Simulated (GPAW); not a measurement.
# BP: convergence and level of theory in optics, part 2 of 2

Settings are changed, step by step, from a base run on BP.

GPAW 26.7.0; DFT, PBE, plane-wave PAW (GPAW data sets), scalar-relativistic, RPA, optical limit.

So far, electronic dielectric constant ε∞, mean over x, y and z (by symmetry where fewer were run): step 4 (dielectric function, RPA) 8.94.

### Step 8. Long-range kernel, α = 0.35 with scissors of 0.5 eV

The long-range kernel −α/q² adds an attraction of electron and hole with one typed parameter; it suits continuum excitons, not bound series.

This step: DFT, PBE, plane-wave PAW (GPAW data sets), scalar-relativistic, linear-response TDDFT with the long-range kernel, α = 0.35, optical limit (GPAW 26.7.0).

df.py

```python
from gpaw.response.df import DielectricFunction

df = DielectricFunction('full.gpw', frequencies={'type': 'nonlinear', 'domega0': 0.03, 'omega2': 8},
                        ecut=30,
                        eta=0.1,
                        nbands=19,
                        eshift=0.5,
                        txt='df.txt')
for direction in ['x']:
    df.get_dielectric_function(xc='LR0.35', direction=direction, filename=f'df_{direction}.csv')
```

Command:

```bash
> OMP_NUM_THREADS=1 python df.py
```

The program printed:

```text
Using integrator: PointIntegrator
NonLinearFrequencyDescriptor(from 0.000 to 52.646 eV, 472 points)
Nonperiodic BCs:  [False False False]
Using integrator: PointIntegrator
NonLinearFrequencyDescriptor(from 0.000 to 52.646 eV, 472 points)
Nonperiodic BCs:  [False False False]

Calculating chi0 body with:
    Ground state adapter containing:
    Number of spins: 1
    Number of kpoints: 4096
    Number of irreducible kpoints: 145
    Number of completely occupied states: 4
    Number of partially occupied states: 4

    Linear response parametrization:
    q_c: [0.0, 0.0, 0.0]
[...]
Calculating chi0 optical extensions with:
    Ground state adapter containing:
    Number of spins: 1
    Number of kpoints: 4096
    Number of irreducible kpoints: 145
    Number of completely occupied states: 4
    Number of partially occupied states: 4

    Linear response parametrization:
    Number of frequency points: 472
    Planewave cutoff: 30.0
    Number of bands: 19
    Number of planewaves: 15
    Broadening (eta): 0.1
Integrating chi0 head and wings.

Symmetries of q_c:
    Direct symmetries (Uq -> q): 24
    Indirect symmetries (TUq -> q): 24
In total 48 allowed symmetries.

145 groups of equivalent kpoints. 96.4599609375% reduction.

Integral kind: spectral function wings
```

It took 3.4 s on 1 thread of Arm Neoverse V2, shared host; peak memory 0.2 GiB.

This step gave:

- electronic dielectric constant ε∞, mean over x, y and z (by symmetry where fewer were run): 10.25
- main peak of Im epsilon, first axis: 5.977 eV

The Im ε has structure finer than the step of the table below, so its rows give means over 0.5 eV, whole bins alone (the curve runs from 0 to 25.0 eV). Peaks (eV: height): base run 5.82: 32.1, 6.33: 31.5; long-range kernel, α = 0.35 with scissors of 0.5 eV 5.97: 38.9, 6.66: 20.1.

The runs together. Table of Im ε by photon energy; means over each step:

```
photon energy (eV)  base run  long-range kernel, α = 0.35 with scissors of 0.5 eV
               0.5    0.0234                                               0.0284
               1.0    0.0494                                               0.0601
               1.5    0.0821                                               0.0992
               2.0     0.128                                                0.153
               2.5     0.207                                                0.238
               3.0     0.412                                                0.399
               3.5      2.19                                                0.884
               4.0      4.35                                                 5.60
               4.5      6.92                                                 11.6
               5.0      10.6                                                 18.5
               5.5      22.1                                                 28.9
               6.0      26.0                                                 35.1
               6.5      21.9                                                 18.6
               7.0      10.9                                                 10.8
               7.5      7.54                                                 6.56
               8.0      8.81                                                 5.52
               8.5      6.67                                                 6.44
               9.0      4.26                                                 4.57
               9.5      3.09                                                 3.05
              10.0      3.29                                                 2.40
              10.5      3.16                                                 2.67
              11.0      2.46                                                 2.54
              11.5      1.71                                                 1.99
              12.0      1.77                                                 1.41
              12.5      1.62                                                 1.51
              13.0      1.59                                                 1.40
              13.5     0.993                                                 1.35
              14.0      1.07                                                0.865
              14.5     0.964                                                0.942
              15.0     0.897                                                0.857
              15.5     0.706                                                0.800
              16.0     0.674                                                0.638
              16.5     0.597                                                0.612
              17.0     0.540                                                0.545
              17.5     0.467                                                0.495
              18.0     0.435                                                0.433
              18.5     0.394                                                0.403
              19.0     0.374                                                0.369
              19.5     0.350                                                0.351
              20.0     0.364                                                0.331
              20.5     0.396                                                0.346
              21.0     0.354                                                0.376
              21.5     0.264                                                0.336
              22.0     0.303                                                0.250
              22.5     0.326                                                0.289
              23.0     0.309                                                0.310
              23.5     0.214                                                0.291
              24.0     0.140                                                0.199
              24.5    0.0986                                                0.132
```

ε∞ goes from 8.94 to 10.2 and the main peak goes from 5.80 to 5.98 eV, at about the same cost with the bands' step included (this step alone took 3.4 s, against 3.4 s). Kernel and scissors change together here, so their effects are mixed.

### Step 9. Runs side by side

Missteps, static runs and runs along another axis are left out of this table.

Times include the step that made the bands; memory is that of the last step alone.

Times are for 1 thread of Arm Neoverse V2, shared host. The series side by side:

```
no.                                                  run  electronic dielectric constant ε∞, mean over x, y and z (by symmetry where fewer were run)  main peak of Im epsilon, first axis (eV)  time  memory (GiB)
  1                             dielectric function, RPA                                                                                       8.935                                     5.802  23 s           0.2
  2                                          fewer bands                                                                                       8.846                                     5.803  23 s           0.2
  3                                     scissors of 1 eV                                                                                       7.843                                     6.802  23 s           0.2
  4  long-range kernel, α = 0.35 with scissors of 0.5 eV                                                                                       10.25                                     5.977  23 s           0.2
```

### Step 10. Summary of results

```yaml
electronic_dielectric_constant_eps_infinity_mean_over_x_y_and_z_by_symmetry_where_fewer_were_run_rpa: 8.94
main_peak_of_im_epsilon_first_axis: 5.80 eV
```

In words: ε∞, missteps apart, moves most in “long-range kernel, α = 0.35 with scissors of 0.5 eV” (+15 %), “scissors of 1 eV” (-12 %) and “fewer bands” (-1 %). On the mesh the gap is 1.25 eV and the least direct gap 3.41 eV, so on this mesh the band edges lie at different points. Across the runs of step 9 the electronic dielectric constant ε∞, mean over x, y and z (by symmetry where fewer were run) runs from 7.84 (scissors of 1 eV) to 10.2 (long-range kernel, α = 0.35 with scissors of 0.5 eV). In the base spectrum excitons and phonon-assisted transitions are missing; PBE gaps are as a rule too small, which pulls the onset down and ε∞ up. Long-range and bootstrap kernels model the attraction of electron and hole only roughly. The sum runs over mesh points, so small or evenly spaced maxima can still be ripples of the mesh. Besides steps told in other documents, this task had 1 run with a known fault of program or setting; those not told in a step above aren't shown.

[Machine, clock and banner lines and Python warnings are left out of the logs.]

[Logs are printed without paths, hosts, clocks, repeated set-up lines and the standing remarks that a program may print on its own settings, such as how far it seeks lower states.]

[Hosts, paths, dates, database ids (printed as entryN), source tags and the programs' standing remarks are cut or masked in the printed files.]
